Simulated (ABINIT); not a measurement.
# Beyond one shot: CaS (Oldhamite), part 3 of 3

Aim: iterate the self-energy on CaS (Oldhamite) and follow the gap from cycle to cycle.

ABINIT 10.8.3; PBE and many-body steps on it, plane waves. Known limits of the many-body steps: not at the basis limit; coarse k mesh.

So far. Step 9 (evGW0, cycle 5): Against the cycle before, the gap moves by +0.009 eV. Step 12 (evGW, cycle 1): Against G0W0 in ABINIT (4×4×4 mesh, 176 bands, screening to 195.9 eV, Godby-Needs plasmon pole), the gap moves by +0.784 eV.

The database entry behind the starting cell differs from later determinations by our own check (0.1 to 0.3 % short, probably kX units), so it need not match the best structure at ambient conditions.

### Step 15. evGW, cycle 2

This step: evGW on PBE, plane waves, norm-conserving pseudopotentials.

The input, run.abi:

```
acell 3*1.0 Angstrom
rprim 
  -0.000000000000 2.843000000000 2.843000000000
  2.843000000000 0.000000000000 2.843000000000
  2.843000000000 2.843000000000 0.000000000000
ntypat 2
znucl 20 16
natom 2
typat 1 2
xred 
  0.000000000000 0.000000000000 0.000000000000
  0.500000000000 0.500000000000 0.500000000000
pp_dirpath "pseudos"
pseudos "Ca.upf, S.upf"
ecut 28
ngkpt 4 4 4
nshiftk 1
shiftk 0 0 0
kptopt 1
chksymbreak 0
istwfk *1
occopt 1
irdwfk 1
optdriver 4
nband 176
gwcalctyp 10
ecutsigx 28
symsigma 1
nkptgw 8
kptgw 
  0.0000000000 0.0000000000 0.0000000000
  0.2500000000 0.0000000000 0.0000000000
  0.5000000000 0.0000000000 0.0000000000
  0.2500000000 0.2500000000 0.0000000000
  0.5000000000 0.2500000000 0.0000000000
  -0.2500000000 0.2500000000 0.0000000000
  0.5000000000 0.5000000000 0.0000000000
  -0.2500000000 0.5000000000 0.2500000000
bdgw 
  1 14
  1 14
  1 14
  1 14
  1 14
  1 14
  1 14
  1 14
ecuteps 7.2
irdscr 1
ppmodel 1
irdqps 1
indata_prefix "in"
outdata_prefix "out"
tmpdata_prefix "tmp"
```

Run with:

```
$ OMP_NUM_THREADS=1 mpirun -n 4 abinit run.abi > log
```

The program printed:

```text
.Version 10.8.3 of ABINIT. v10.8.2 released Aug 2026.

 Symmetries : space group Fm -3 m (#225); Bravais cF (face-center cubic)
[... echo of the input left out ...]
== DATASET  1 ==================================================================
-   mpi_nproc: 4, omp_nthreads: 1 (-1 if OMP is not activated)

--- !DatasetInfo
iteration_state: {dtset: 1, }
dimensions: {natom: 2, nkpt: 8, mband: 176, nsppol: 1, nspinor: 1, nspden: 1, mpw: 2209, }
cutoff_energies: {ecut:  28.0, pawecutdg:  -1.0, }
[...]
.  kptgw no:  3; Maximum DeltaE = (   3.463   0.312) for band index:  1
[...]
.  kptgw no:  7; Maximum DeltaE = (   3.341   0.484) for band index:  1
.  kptgw no:  8; Maximum DeltaE = (  -1.193  -0.478) for band index:  1

== END DATASET(S) ==============================================================
================================================================================

 -outvars: echo values of variables after computation  --------
           etotal      0.0000000000E+00
            nband         176
             nkpt           8
          spgroup         225
 [... the other variables as echoed above ...]

 Calculation completed.
```

Elapsed: 7.5 min, on 4 MPI ranks of Intel Xeon Platinum 8259CL at 2.50GHz (Skylake/Cascade Lake), shared host; peak memory 1.2 GiB; 30 min of CPU time.

This step gave:

| Quantity | Value |
| --- | --- |
| quasiparticle gap on the mesh | 5.114 eV |
| gap of the density functional on the mesh | 2.353 eV |
| k of the valence top | 0, 0, 0 |
| k of the conduction bottom | 0.5, 0.5, 0 |
| least direct quasiparticle gap on the computed points | 6.045 eV |

Against the cycle before, the gap moves by +0.074 eV.

### Step 16. Screening, 4×4×4 mesh, 176 bands, screening to 195.9 eV

This step: RPA screening on PBE, plane waves, norm-conserving pseudopotentials.

The input, run.abi:

```
acell 3*1.0 Angstrom
rprim 
  -0.000000000000 2.843000000000 2.843000000000
  2.843000000000 0.000000000000 2.843000000000
  2.843000000000 2.843000000000 0.000000000000
ntypat 2
znucl 20 16
natom 2
typat 1 2
xred 
  0.000000000000 0.000000000000 0.000000000000
  0.500000000000 0.500000000000 0.500000000000
pp_dirpath "pseudos"
pseudos "Ca.upf, S.upf"
ecut 28
ngkpt 4 4 4
nshiftk 1
shiftk 0 0 0
kptopt 1
chksymbreak 0
istwfk *1
occopt 1
irdwfk 1
optdriver 3
nband 176
ecuteps 7.2
inclvkb 2
awtr 1
symchi 1
gwcalctyp 10
mbpt_sciss 2.847 eV
nqptdm 1
qptdm 
  0 0 0
indata_prefix "in"
outdata_prefix "out"
tmpdata_prefix "tmp"
```

The program printed:

```text
.Version 10.8.3 of ABINIT. v10.8.2 released Aug 2026.

 Symmetries : space group Fm -3 m (#225); Bravais cF (face-center cubic)
[... echo of the input left out ...]
== DATASET  1 ==================================================================
-   mpi_nproc: 4, omp_nthreads: 1 (-1 if OMP is not activated)

--- !DatasetInfo
iteration_state: {dtset: 1, }
dimensions: {natom: 2, nkpt: 8, mband: 176, nsppol: 1, nspinor: 1, nspden: 1, mpw: 2209, }
cutoff_energies: {ecut:  28.0, pawecutdg:  -1.0, }
[...]
[... chi0 elements left out ...]
 For q-point:  0.000010 0.000020 0.000030
  dielectric constant =   3.8154
  dielectric constant without local fields =   4.3222

  Average fulfillment of the sum rule on Im[epsilon] for q-point    1 :     88.03  [%]
[... wings left out ...]
== END DATASET(S) ==============================================================
================================================================================

 -outvars: echo values of variables after computation  --------
           etotal      0.0000000000E+00
            nband         176
             nkpt           8
          spgroup         225
 [... the other variables as echoed above ...]

 Calculation completed.
```

Elapsed: 8.2 s, on 4 MPI ranks; peak memory 0.72 GiB; 32 s of CPU time.

Numbers from this step:

* ε∞ with local fields, on this mesh, along the program's q direction: 3.815
* the same without local fields: 4.322
* plasma frequency: 21.91 eV
* plane waves in the screening matrix: 283

This screening uses the functional's bands under a rigid shift, the mean opening of the cycle before.

### Step 17. Screening, 4×4×4 mesh, 176 bands, screening to 195.9 eV

This step: RPA screening on PBE from quasiparticle energies, plane waves, norm-conserving pseudopotentials.

run.abi: that of step 16 with these lines changed.

```diff
@@ -29,7 +29,13 @@
 symchi 1
+irdqps 1
 gwcalctyp 10
-mbpt_sciss 2.847 eV
-nqptdm 1
+nqptdm 7
 qptdm 
-  0 0 0
+  0.2500000000 0.0000000000 0.0000000000
+  0.5000000000 0.0000000000 0.0000000000
+  0.2500000000 0.2500000000 0.0000000000
+  0.5000000000 0.2500000000 0.0000000000
+  -0.2500000000 0.2500000000 0.0000000000
+  0.5000000000 0.5000000000 0.0000000000
+  -0.2500000000 0.5000000000 0.2500000000
 indata_prefix "in"
```

The input, mrgscr.stdin:

```
2
merged
q0_SCR
out_SCR
1
```

Run with:

```
$ OMP_NUM_THREADS=1 mpirun -n 4 abinit run.abi > log; mrgscr < mrgscr.stdin
```

The program printed:

```text
.Version 10.8.3 of ABINIT. v10.8.2 released Aug 2026.

 Symmetries : space group Fm -3 m (#225); Bravais cF (face-center cubic)
[... echo of the input left out ...]
== DATASET  1 ==================================================================
-   mpi_nproc: 4, omp_nthreads: 1 (-1 if OMP is not activated)

--- !DatasetInfo
iteration_state: {dtset: 1, }
dimensions: {natom: 2, nkpt: 8, mband: 176, nsppol: 1, nspinor: 1, nspden: 1, mpw: 2209, }
cutoff_energies: {ecut:  28.0, pawecutdg:  -1.0, }
[...]
q-point number  1        q = ( 0.250000, 0.000000, 0.000000) [r.l.u.]
--------------------------------------------------------------------------------
[... chi0 elements left out ...]
  Average fulfillment of the sum rule on Im[epsilon] for q-point    2 :     99.66  [%]

--------------------------------------------------------------------------------
  q-point number  2        q = ( 0.500000, 0.000000, 0.000000) [r.l.u.]
--------------------------------------------------------------------------------
[... chi0 elements left out ...]
  Average fulfillment of the sum rule on Im[epsilon] for q-point    3 :     93.44  [%]

 [... 5 further q-points ...]
```

Wall time 41 s (4 MPI ranks); peak memory 0.88 GiB; 2.7 min of CPU time.

This step gave:

```
plasma frequency                    : 21.91 eV
plane waves in the screening matrix : 283
```

This screening reads the quasiparticle levels of the cycle before.

### Step 18. evGW, cycle 3

This step: evGW on PBE, plane waves, norm-conserving pseudopotentials.

run.abi: that of step 17 with these lines changed.

```diff
@@ -23,12 +23,10 @@
 irdwfk 1
-optdriver 3
+optdriver 4
 nband 176
-ecuteps 7.2
-inclvkb 2
-awtr 1
-symchi 1
-irdqps 1
 gwcalctyp 10
-nqptdm 7
-qptdm 
+ecutsigx 28
+symsigma 1
+nkptgw 8
+kptgw 
+  0.0000000000 0.0000000000 0.0000000000
   0.2500000000 0.0000000000 0.0000000000
@@ -40,2 +38,15 @@
   -0.2500000000 0.5000000000 0.2500000000
+bdgw 
+  1 14
+  1 14
+  1 14
+  1 14
+  1 14
+  1 14
+  1 14
+  1 14
+ecuteps 7.2
+irdscr 1
+ppmodel 1
+irdqps 1
 indata_prefix "in"
```

Run with:

```
$ OMP_NUM_THREADS=1 mpirun -n 4 abinit run.abi > log
```

The program printed:

```text
.Version 10.8.3 of ABINIT. v10.8.2 released Aug 2026.

 Symmetries : space group Fm -3 m (#225); Bravais cF (face-center cubic)
[... echo of the input left out ...]
== DATASET  1 ==================================================================
-   mpi_nproc: 4, omp_nthreads: 1 (-1 if OMP is not activated)

--- !DatasetInfo
iteration_state: {dtset: 1, }
dimensions: {natom: 2, nkpt: 8, mband: 176, nsppol: 1, nspinor: 1, nspden: 1, mpw: 2209, }
cutoff_energies: {ecut:  28.0, pawecutdg:  -1.0, }
[...]
.  kptgw no:  3; Maximum DeltaE = (  -7.874  -0.235) for band index:  1
[...]
.  kptgw no:  7; Maximum DeltaE = (  -7.922  -0.059) for band index:  1
.  kptgw no:  8; Maximum DeltaE = (   3.176   0.398) for band index:  1

== END DATASET(S) ==============================================================
================================================================================

 -outvars: echo values of variables after computation  --------
           etotal      0.0000000000E+00
            nband         176
             nkpt           8
          spgroup         225
 [... the other variables as echoed above ...]

 Calculation completed.
```

Run time: 7.5 min. Hardware: 4 MPI ranks; peak memory 1.2 GiB.

This step gave:

```
quasiparticle gap on the mesh                         : 5.119 eV
gap of the density functional on the mesh             : 2.353 eV
k of the valence top                                  : 0, 0, 0
k of the conduction bottom                            : 0.5, 0.5, 0
least direct quasiparticle gap on the computed points : 6.051 eV
```

Against the cycle before, the gap moves by +0.005 eV.

### Step 19. Side by side

Times are wall times on 4 MPI ranks of Intel Xeon Platinum 8259CL at 2.50GHz (Skylake/Cascade Lake), shared host, good to a factor of about two. A run's time includes the screening step that it read.

| run | mesh | bands | screening cutoff (eV) | DFT gap (eV) | gap on the mesh (eV) | direct (eV) | ε∞ used | time |
| --- | --- | --- | --- | --- | --- | --- | --- | --- |
| G0W0 | 4×4×4 | 176 | 195.9 | 2.353 | 4.256 | 5.150 | 5.04 | 64 s |
| evGW0, cycle 1 | 4×4×4 | 176 | 195.9 | 2.353 | 4.742 | 5.663 | 5.04 | 8 min |
| evGW0, cycle 2 | 4×4×4 | 176 | 195.9 | 2.353 | 4.545 | 5.453 | 5.04 | 8.5 min |
| evGW0, cycle 3 | 4×4×4 | 176 | 195.9 | 2.353 | 4.577 | 5.488 | 5.04 | 11 min |
| evGW0, cycle 4 | 4×4×4 | 176 | 195.9 | 2.353 | 4.563 | 5.472 | 5.04 | 10 min |
| evGW0, cycle 5 | 4×4×4 | 176 | 195.9 | 2.353 | 4.572 | 5.482 | 5.04 | 9.7 min |
| evGW, cycle 1 | 4×4×4 | 176 | 195.9 | 2.353 | 5.040 | 5.969 | 3.99 | 9 min |
| evGW, cycle 2 | 4×4×4 | 176 | 195.9 | 2.353 | 5.114 | 6.045 | 3.84 | 8.3 min |
| evGW, cycle 3 | 4×4×4 | 176 | 195.9 | 2.353 | 5.119 | 6.051 | 3.82 | 8.3 min |

### Step 20. Results

- G0W0: 4.256 eV
- evGW0, cycle 1: 4.742 eV
- evGW0, cycle 2: 4.545 eV
- evGW0, cycle 3: 4.577 eV
- evGW0, cycle 4: 4.563 eV
- evGW0, cycle 5: 4.572 eV
- evGW, cycle 1: 5.040 eV
- evGW, cycle 2: 5.114 eV
- evGW, cycle 3: 5.119 eV
- known limits: not at the basis limit; coarse k mesh

Only the bands that the input lists are updated; the others, empty or deep, keep the functional's energies or take a rigid shift. The evGW loop starts from the last levels of evGW0, so its cycles and time come on top of those. evGW0 ends at 4.57 eV, +0.32 eV from G0W0, after 5 cycles that took 44 min beside the first screening; the last moved the gap by 0.009 eV. evGW ends at 5.12 eV, +0.86 eV from G0W0, after 3 cycles that took 26 min beside the first screening; the last moved the gap by 0.005 eV. The first cycle of evGW0 takes the full correction, without the factor Z, so it overshoots the one-shot value. Bands and cutoff are finite, so the gap is not at the basis limit. The miss can reach some tenths of an eV and take either sign; the mesh is an error of its own. The 4×4×4 mesh is coarse for this cell, which bears on the long-range parts of exchange and screening. In the updated screening the q = 0 part is built from Kohn-Sham bands under a rigid shift, the other q from the quasiparticle levels.

[Paths, hosts, dates, memory and timing lines, banners, echoed tables and standing remarks are left out of the program output.]

[Logs are printed without paths, hosts, clocks, repeated set-up lines and the standing remarks that a program may print on its own settings, such as how far it seeks lower states.]

[Runs of the session that timed out or met a known fault of the program may be left out.]

[Hosts, paths, dates, database ids (printed as entryN), source tags and the programs' standing remarks are cut or masked in the printed files.]

[G0W0 gaps are taken among the corrected bands and points alone; a level outside them can change the order at an edge.]

[Where the unnamed code stands beside ABINIT at settings called matched, ABINIT's density can come from a denser mesh and the files from another edition; pairs whose starting gaps differed by over 0.03 eV were left out, so agreement reads better than it is.]
